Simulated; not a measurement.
## Band gap of WS2 (layers cut from the bulk crystal) from density functionals to GW

Wanted: a ladder of band gaps for WS2 (layers cut from the bulk crystal), from density functionals to G0W0.

Main program and level: unnamed code; density functionals, hybrids and G0W0, plane waves, PAW.

## 1. The starting structure

The cell holds 9 atoms: 6 S and 3 W. Its edges and angles: a = 3.156 Å, b = 3.156 Å, c = 53.800 Å, α = 90.0°, β = 90.0°, γ = 120.0°. It derives from WS2. Regions: layer 1, 3 atoms (2 S and 1 W); layer 2, 3 atoms (2 S and 1 W); layer 3, 3 atoms (2 S and 1 W). Vacuum lies along c.

The structure was relaxed with PBE-D3(BJ). The runs that relaxed it are not among those shown. Spin-orbit coupling is left out unless a step names it. The Coulomb interaction is cut off across the vacuum.

The logs state that the PAW files were generated under PBE.

## 2. PBE on the 9×9×1 mesh

Levels along a band path and on the mesh show where this functional puts the band edges.

This step: DFT, PBE, plane waves, PAW; PAW set soft_1.

input.yaml

```yaml
crystal:
  lattice:
    - [3.1561069924, 0.0, 0.0]
    - [-1.5780534962, 2.7332688324, 0.0]
    - [0.0, 0.0, 53.8]
  atoms:
    - { symbol: S, position: [0.6666666667, 0.3333333333, 0.3577893293] }
    - { symbol: W, position: [0.3333333333, 0.6666666667, 0.3870972833] }
    - { symbol: S, position: [0.6666666667, 0.3333333333, 0.4163693837] }
    - { symbol: S, position: [0.3333333333, 0.6666666667, 0.4707397701] }
    - { symbol: W, position: [0.6666666667, 0.3333333333, 0.5] }
    - { symbol: S, position: [0.3333333333, 0.6666666667, 0.5292602299] }
    - { symbol: S, position: [0.6666666667, 0.3333333333, 0.5836306163] }
    - { symbol: W, position: [0.3333333333, 0.6666666667, 0.6129027167] }
    - { symbol: S, position: [0.6666666667, 0.3333333333, 0.6422106707] }
  periodic: [true, true, false]
kpoints:
  mp_grid: { grid: [9, 9, 1] }
  band_path:
    path:
      - [0, 0, 0]
      - [0.5, 0, 0]
      - [0.3333333333333, 0.3333333333333, 0]
      - [0, 0, 0]
    npoints: 10
hamiltonian:
  xc: pbe
  pseudopotentials: { kind: paw, paw: { folder: soft_1 } }
scf:
  occupations: { method: fermi_dirac, width: 0.02 }
  n_extra_bands: 7
output:
  eigenvalues: true
  write_density: true
  write_potential: true
  elf: true
  volumetric_format: npy
```

Run with:

```sh
dft run input.yaml --threads 2 --pin off --max-ram 73728MiB --backend cuda --events-out ev --progress --plain --runs-dir out --devices 1 --max-vram 13GiB
```

Numbers of over 12 decimals in the logs are rounded to 6 here.

Log:

```text
scf.n_extra_bands = 7 over 39 filled bands (N_el = 78.0): the run solves 46 bands
GPUs: using 1 of 1 available (devices: 1).
Engine: dft, x86_64-unknown-linux-gnu
Pseudopotentials: kind: paw
Pseudopotential: S, paw, valence charge 6, recommended cutoff 420 eV (normal), soft_1/S.paw
Pseudopotential: W, paw, valence charge 14, recommended cutoff 420 eV (normal), soft_1/W.paw
Functional definition: PBE
  parameter kappa = 0.804
  parameter beta = 0.066725
  exchange = pbe_x(kappa = kappa, mu = beta*pi^2/3)
  correlation = pbe_c(beta = beta)
device memory: the entry about to start is reckoned to put 4.3 GiB on a device that reports 49.9 GiB free (of which the cap on the GPU budget leaves the run 13.0 GiB)
GPU FFT provider: cuFFT
GPU libraries: cuBLAS 13.8.2, cuFFT 12.4.0, cuSOLVER 12.3.4
Crystal: 9 atoms, lattice volume = 464.105 Å³
Basis set: ecut = 420 eV, 8963 PW (Γ)
Bands: 46, of which v1, the nominal top of the filled ones, is band 39 counted from 1 (38 counted from 0)
Symmetry: 12 space group operations
Space group: P-6m2 (ITA 187), of the structure as read, at distance tolerance 7.7e-5 Å
k-points: 12 of 81 (time reversal used)
Non-local potential: S, projectors of the file, l = 0: 2, l = 1: 2, l = 2: 1
Non-local potential: W, projectors of the file, l = 0: 3, l = 1: 2, l = 2: 2, l = 3: 1
PAW form: soft (Blöchl's): semilocal exchange-correlation on the pseudo side does not see the compensation charge
PAW one-centre angular grid: S, 110 points (default); XC on 64 Gauss nodes
PAW one-centre angular grid: W, 590 points (default); XC on 64 Gauss nodes
Initial density: superposition of atomic densities (neutral atoms: chi_scale 0, normalization atom)
Initial wavefunctions: pseudopotential atomic-orbital guess
GPU buffer pool allocated for 207360 grid points (all kernels)
GPU transforms: local potential and band sums: pruned to the plane-wave sphere, on 24×24×360
Functional: x = pbe(κ = 0.804, μ = 0.219515), c = pbe(β = 0.066725)
SCF iter   1: F=—  HF=-36578.633012 eV  |F-HF|=—  |Δ(HF+E_count)|=         —  Δρ=2.75e-2  dr2=3.93e0  ethr=3.10e-3  ⟨swp⟩=12.5  Hψ=3904  notcnv=0
preconditioner: auto → Resta (q_TF=auto, 2.027 Å⁻¹)  ε∞=3.2  [insulator: Δε(μ)=1.225 eV  Ē_g=8.585 eV  σ=0.020 eV  W_gap=1.00  n_scr=34 (ndim 8)  ℏωp=12.7 eV  f_vac=0.647  D(μ)=0.00/eV (n_scr^D=0)  ε∞_Penn≈3.2  vacuum switching on, ρ_ref=5.3e-3 e/Å³]
SCF iter   2: F=—  HF=-36577.604318 eV  |F-HF|=—  |Δ(HF+E_count)|=    1.03e0  Δρ=1.17e-2  dr2=9.68e-1  ethr=3.10e-3  ⟨swp⟩=3.7  Hψ=1422  notcnv=0  defer=17
SCF iter   3: F=—  HF=-36577.472208 eV  |F-HF|=—  |Δ(HF+E_count)|=   1.32e-1  Δρ=6.99e-3  dr2=2.98e-1  ethr=1.24e-3  ⟨swp⟩=4.1  Hψ=1111  notcnv=0  defer=18
SCF iter   4: F=—  HF=-36577.431445 eV  |F-HF|=—  |Δ(HF+E_count)|=   4.08e-2  Δρ=2.00e-3  dr2=1.60e-2  ethr=3.83e-4  ⟨swp⟩=4.0  Hψ=1323  notcnv=0  defer=18
SCF iter   5: F=—  HF=-36577.431832 eV  |F-HF|=—  |Δ(HF+E_count)|=   3.87e-4  Δρ=4.00e-4  dr2=3.41e-3  ethr=2.05e-5  ⟨swp⟩=4.3  Hψ=1452  notcnv=0  defer=18
SCF iter   6: F=—  HF=-36577.432015 eV  |F-HF|=—  |Δ(HF+E_count)|=   1.83e-4  Δρ=2.60e-4  dr2=2.03e-3  ethr=4.37e-6  ⟨swp⟩=4.0  Hψ=1201  notcnv=0  defer=18
SCF iter   7: F=—  HF=-36577.431885 eV  |F-HF|=—  |Δ(HF+E_count)|=   1.30e-4  Δρ=1.17e-4  dr2=4.99e-4  ethr=2.60e-6  ⟨swp⟩=2.4  Hψ=716  notcnv=0  defer=18
SCF iter   8: F=—  HF=-36577.431845 eV  |F-HF|=—  |Δ(HF+E_count)|=   3.96e-5  Δρ=6.38e-5  dr2=4.22e-5  ethr=6.39e-7  ⟨swp⟩=3.3  Hψ=1032  notcnv=0  defer=18
SCF iter   9: F=—  HF=-36577.432152 eV  |F-HF|=—  |Δ(HF+E_count)|=   3.06e-4  Δρ=3.75e-5  dr2=1.31e-5  ethr=5.41e-8  ⟨swp⟩=3.2  Hψ=1149  notcnv=0  defer=18
SCF iter  10: F=—  HF=-36577.432149 eV  |F-HF|=—  |Δ(HF+E_count)|=   2.40e-6  Δρ=4.62e-6  dr2=1.55e-7  ethr=1.68e-8  ⟨swp⟩=3.5  Hψ=1236  notcnv=0  defer=18
SCF iter  11: F=-36577.432149 eV  HF=-36577.432149 eV  |F-HF|=2.55e-9  |Δ(HF+E_count)|=   7.43e-8  Δρ=1.25e-6  dr2=1.54e-8  ethr=1.28e-10  ⟨swp⟩=17.6  Hψ=2521  notcnv=0
SCF 1 converged in 11 iterations: F = -36577.432149 eV  dr2 = 1.54e-8
[...]
device memory: the entry about to start is reckoned to put 3.0 GiB on a device that reports 49.8 GiB free (of which the cap on the GPU budget leaves the run 13.0 GiB)
NSCF: frozen V_eff on 31 k-points
WARN: The output density's exchange-correlation potential varies sharply where the density is thin. Do not read a vacuum level from v_tot or v_xc, or from such a field of the output density. On a cell that repeats whose density bears no net charge and no dipole along the vacuum's axis use v_es (v_loc + v_h of the components); under efield.dipole_correction with no amplitude use v_es + v_field, which holds any externa [...]
SCF converged after 11 iterations
Free energy (F): -36577.432149 eV
Harris-Foulkes:  -36577.432149 eV  (|F-HF|=2.55e-9)
Internal energy: -36577.432149 eV  (E = F + TS)
E sigma→0 (E₀):  -36577.432149 eV
Fermi energy:    -4.538931 eV
--- Per-component energies (eV) ---
  E_band       = -1867.857621
  E_kinetic    = 1904.516720
  E_local      = -487716.107140  (includes V_loc(G=0)·N_el)
  E_nonlocal   = 131.592301
  E_hartree    = 242774.665603
  E_xc         = -1338.611160
  E_vxc        = -1193.362854  (∫ρ·V_xc dr)
  E_paw        = -29384.169247  (= ΣΔE_a)
  E_vpaw       = -543.867466  (= ΣTr[D̂ρ^β])
  E_aug_tail   = 0.000463  (compensation charges beyond the density's cutoff)
  E_ewald      = 237050.680311
  E_smearing   = -0.000000  (= −TS)
  E_closure    = 0.000000  (closes the sum)
  Σ components = -36577.432149   (vs F -36577.432149, Δ=0.00e0)
--- Band table (eV; the first three rows and the last of 12) ---
  k-point 0: bands = [... 35 lower, -7.0346, -6.1013, -5.4980, -5.1305, -2.7770, -2.7770, -2.7695, -2.7695, ... 3 higher]
  k-point 1: bands = [... 35 lower, -6.7100, -6.1258, -5.7061, -5.5001, -3.0871, -3.0223, -2.9251, -2.9028, ... 3 higher]
  k-point 2: bands = [... 35 lower, -6.9589, -6.4735, -6.3942, -6.3840, -3.6279, -3.3638, -3.1827, -3.0784, ... 3 higher]
  k-point 11: bands = [... 35 lower, -8.0278, -5.7923, -5.7023, -5.6202, -3.7675, -3.7546, -3.7545, -2.9148, ... 3 higher]
```

The job ended after 7 s (1 × NVIDIA H100 80GB HBM3 (shared by 6 runs) with 2 threads of AMD EPYC 7R13 (Zen 3), shared host; peak memory 1.1 GiB; 6.3 s of CPU time).

This step gave:

```yaml
filled_bands: 39
gap: 1.131 eV
valence_top_at: Γ
conduction_bottom_at: k = (0.167, 0.167, 0.000)
least_direct_gap: 1.853 eV
cell_height: 53.8 Å
thickness_between_outer_atoms: 15.30 Å
ionisation_potential_top_face: 5.130 eV
electron_affinity_top_face: 4.000 eV
```

Over mesh and path the gap is 1.131 eV, from k = Γ to k = (0.167, 0.167, 0.000). The least direct gap found is 1.853 eV, at k = (0.333, 0.333, 0.000). On the 9×9×1 mesh alone the same run gives 1.233 eV, so that mesh misses an edge of PBE: 1.233 − 1.131 = +0.102 eV. The program's warnings for this run: xc potential rough in thin density.

## 3. PBE+SOC on the 9×9×1 mesh

This run has two-component orbitals with spin-orbit coupling.

This step: DFT, PBE with spin-orbit coupling, plane waves, PAW; PAW set soft_1.

input.yaml, as its differences from that of step 2:

```diff
@@ -20,18 +20,17 @@
     path:
-      - [0, 0, 0]
-      - [0.5, 0, 0]
-      - [0.3333333333333, 0.3333333333333, 0]
-      - [0, 0, 0]
-    npoints: 10
+      - [0.0, 0.0, 0.0]
+      - [0.5, 0.0, 0.0]
+      - [0.3333333333, 0.3333333333, 0.0]
+      - [0.1666666667, 0.1666666667, 0.0]
+    npoints: 1
 hamiltonian:
   xc: pbe
-  pseudopotentials: { kind: paw, paw: { folder: soft_1 } }
+  pseudopotentials: { kind: paw_fr, paw: { folder: soft_1 } }
 scf:
   occupations: { method: fermi_dirac, width: 0.02 }
-  n_extra_bands: 7
+  n_extra_bands: 14
+magnetization:
+  noncollinear: true
+  spin_orbit: true
 output:
   eigenvalues: true
-  write_density: true
-  write_potential: true
-  elf: true
-  volumetric_format: npy
```

Log:

```text
[...]
GPUs: using 1 of 1 available (devices: 1).
[...]
non-collinear run that drives no moment, with spin-orbit: no starting moment large enough to seed its density (crystal.atoms[].spin), no starting occupations that ask for one, no magnetisation constraint and no magnetic field, so the semilocal B_xc is pinned to zero
[...]
GPU FFT provider: cuFFT
GPU libraries: cuBLAS 13.8.2, cuFFT 12.4.0, cuSOLVER 12.3.4
Crystal: 9 atoms, lattice volume = 464.105 Å³
Basis set: ecut = 420 eV, 8963 PW (Γ)
Bands: 92, of which v1, the nominal top of the filled ones, is band 78 counted from 1 (77 counted from 0)
Symmetry: 12 space group operations + 12 with time reversal
[...]
k-points: 12 of 81 (time reversal used)
Projection manifold: j_resolved (fully-relativistic pseudo-atomic orbitals)
[...]
GPU buffer pool allocated for 207360 grid points (all kernels)
[...]
site 4: m = (+0.0000, +0.0000, +0.0000) μB, |m| = 0.0000 μB  (R = 0.99 Å)
  site 5: m = (+0.0000, +0.0000, +0.0000) μB, |m| = 0.0000 μB  (R = 0.99 Å)
  site 6: m = (+0.0000, +0.0000, +0.0000) μB, |m| = 0.0000 μB  (R = 0.99 Å)
  site 7: m = (+0.0000, +0.0000, +0.0000) μB, |m| = 0.0000 μB  (R = 0.99 Å)
  site 8: m = (+0.0000, +0.0000, +0.0000) μB, |m| = 0.0000 μB  (R = 0.99 Å)
Free energy (F): -36651.308127 eV
[...]
Internal energy: -36651.308127 eV  (E = F + TS)
E sigma→0 (E₀):  -36651.308127 eV
Fermi energy:    -4.545713 eV
[...]
--- Band table (eV; the first three rows and the last of 12) ---
  k-point 0: bands = [... 74 lower, -5.4769, -5.4769, -5.1104, -5.1104, -2.8683, -2.8683, -2.8492, -2.8492, ... 10 higher]
  k-point 1: bands = [... 74 lower, -5.6892, -5.6892, -5.4823, -5.4823, -3.1578, -3.1578, -3.1015, -3.1015, ... 10 higher]
  k-point 2: bands = [... 74 lower, -6.3740, -6.3740, -6.3616, -6.3616, -3.6648, -3.6648, -3.4256, -3.4256, ... 10 higher]
  k-point 11: bands = [... 74 lower, -5.9015, -5.4867, -5.4847, -5.4603, -3.8160, -3.8024, -3.7963, -3.7727, ... 10 higher]
[key lines of the parts left out:]
SCF converged after 11 iterations
Magnetization: |M| = 0.0000 μB,  M = (+0.0000, +0.0000, +0.0000) μB
```

Elapsed: 10 s, on 1 × NVIDIA H100 80GB HBM3 (shared by 6 runs) with 2 threads; peak memory 1.1 GiB.

This step gave:

- gap: 1.076 eV
- valence top at: Γ
- conduction bottom at: k = (0.167, 0.167, 0.000)
- least direct gap: 1.644 eV
- cell height: 53.8 Å
- thickness between outer atoms: 15.30 Å
- ionisation potential (top face): 5.110 eV
- electron affinity (top face): 4.034 eV

Over mesh and listed points the gap is 1.076 eV, from k = Γ to k = (0.167, 0.167, 0.000). The least direct gap found is 1.644 eV, at k = (0.333, 0.333, 0.000). On the 9×9×1 mesh alone the same run gives 1.177 eV, so that mesh misses an edge of PBE+SOC: 1.177 − 1.076 = +0.101 eV. PBE+SOC against PBE: 1.076 − 1.131 = −0.055 eV, with the same mesh, set of files (read in its fully relativistic form for the spin-orbit run) and cutoff, and both edges at the same k points. The spin-orbit run sees mesh and listed points alone, so its gap is an upper bound: the coupling can move an edge off these points, the more so as this crystal has no centre of inversion, and the change over the zone, its sign included where it is small, is not known.

## 4. HSE06 on the 9×9×1 mesh

HSE06 mixes in a quarter of exact exchange at short range.

This step: DFT, HSE06, plane waves, PAW; PAW set soft_1.

input.yaml, as its differences from that of step 3:

```diff
@@ -26,10 +26,7 @@
 hamiltonian:
-  xc: pbe
-  pseudopotentials: { kind: paw_fr, paw: { folder: soft_1 } }
+  xc: hse06
+  pseudopotentials: { kind: paw, paw: { folder: soft_1 } }
 scf:
-  occupations: { method: fermi_dirac, width: 0.02 }
-  n_extra_bands: 14
-magnetization:
-  noncollinear: true
-  spin_orbit: true
+  occupations: { method: fixed }
+  n_extra_bands: 7
 output:
```

Log:

```text
[...]
GPUs: using 1 of 1 available (devices: 1).
[...]
davidson cushion auto → on  (no smearing: the cushion is to keep the highest requested band from converging to the state above it; pin scf.eigensolver.cushion to override)
[...]
GPU FFT provider: cuFFT
GPU libraries: cuBLAS 13.8.2, cuFFT 12.4.0, cuSOLVER 12.3.4
Crystal: 9 atoms, lattice volume = 464.105 Å³
Basis set: ecut = 420 eV, 8963 PW (Γ)
[...]
k-point 0: bands = [... 35 lower, -7.7274, -6.5711, -5.9321, -5.5135, -2.4666, -2.4666, -2.4565, -2.4565, ... 3 higher]
  k-point 1: bands = [... 35 lower, -7.3687, -6.6131, -6.1689, -5.9222, -2.8339, -2.7625, -2.6462, -2.6421, ... 3 higher]
  k-point 2: bands = [... 35 lower, -7.6578, -7.0077, -6.9250, -6.9084, -3.4266, -3.1431, -2.9529, -2.8380, ... 3 higher]
  k-point 11: bands = [... 35 lower, -8.8586, -6.2012, -6.1053, -6.0164, -3.6758, -3.6625, -3.6624, -2.5930, ... 3 higher]
  the weakly bound empty levels are not read free of the cell's end (exact_exchange)
[key lines of the parts left out:]
Free energy (F): -36583.371613 eV
Fermi energy:    -5.513536 eV
```

It took 89 s on 1 × NVIDIA H100 80GB HBM3 (shared by 6 runs) with 2 threads; peak memory 2.4 GiB.

This step gave:

```yaml
gap: 1.672 eV
valence_top_at: Γ
conduction_bottom_at: k = (0.167, 0.167, 0.000)
least_direct_gap: 2.341 eV
ionisation_potential_top_face: 5.513 eV
electron_affinity_top_face: 3.841 eV
exact_exchange_fraction: 0.25
```

Over mesh and listed points the gap is 1.672 eV, from k = Γ to k = (0.167, 0.167, 0.000). The least direct gap found is 2.341 eV, at k = (0.333, 0.333, 0.000). On the 9×9×1 mesh alone the same run gives 1.783 eV, so that mesh misses an edge of HSE06: 1.783 − 1.672 = +0.111 eV. HSE06 against PBE: 1.672 − 1.131 = +0.541 eV, with the same mesh, files and cutoff, and both edges at the same k points.

(Part 1 of 2 ends here.)

[Paths, hosts, dates, memory and timing lines, banners, echoed tables and standing remarks are left out of the program output.]

[Logs are printed without paths, hosts, clocks, repeated set-up lines and the standing remarks that a program may print on its own settings, such as how far it seeks lower states.]

[Runs of the session that timed out or met a known fault of the program may be left out.]

[Cells called generated may have been cut or substituted from an entry of the Crystallography Open Database or the Materials Project.]

[Hosts, paths, dates, database ids (printed as entryN), source tags and the programs' standing remarks are cut or masked in the printed files.]
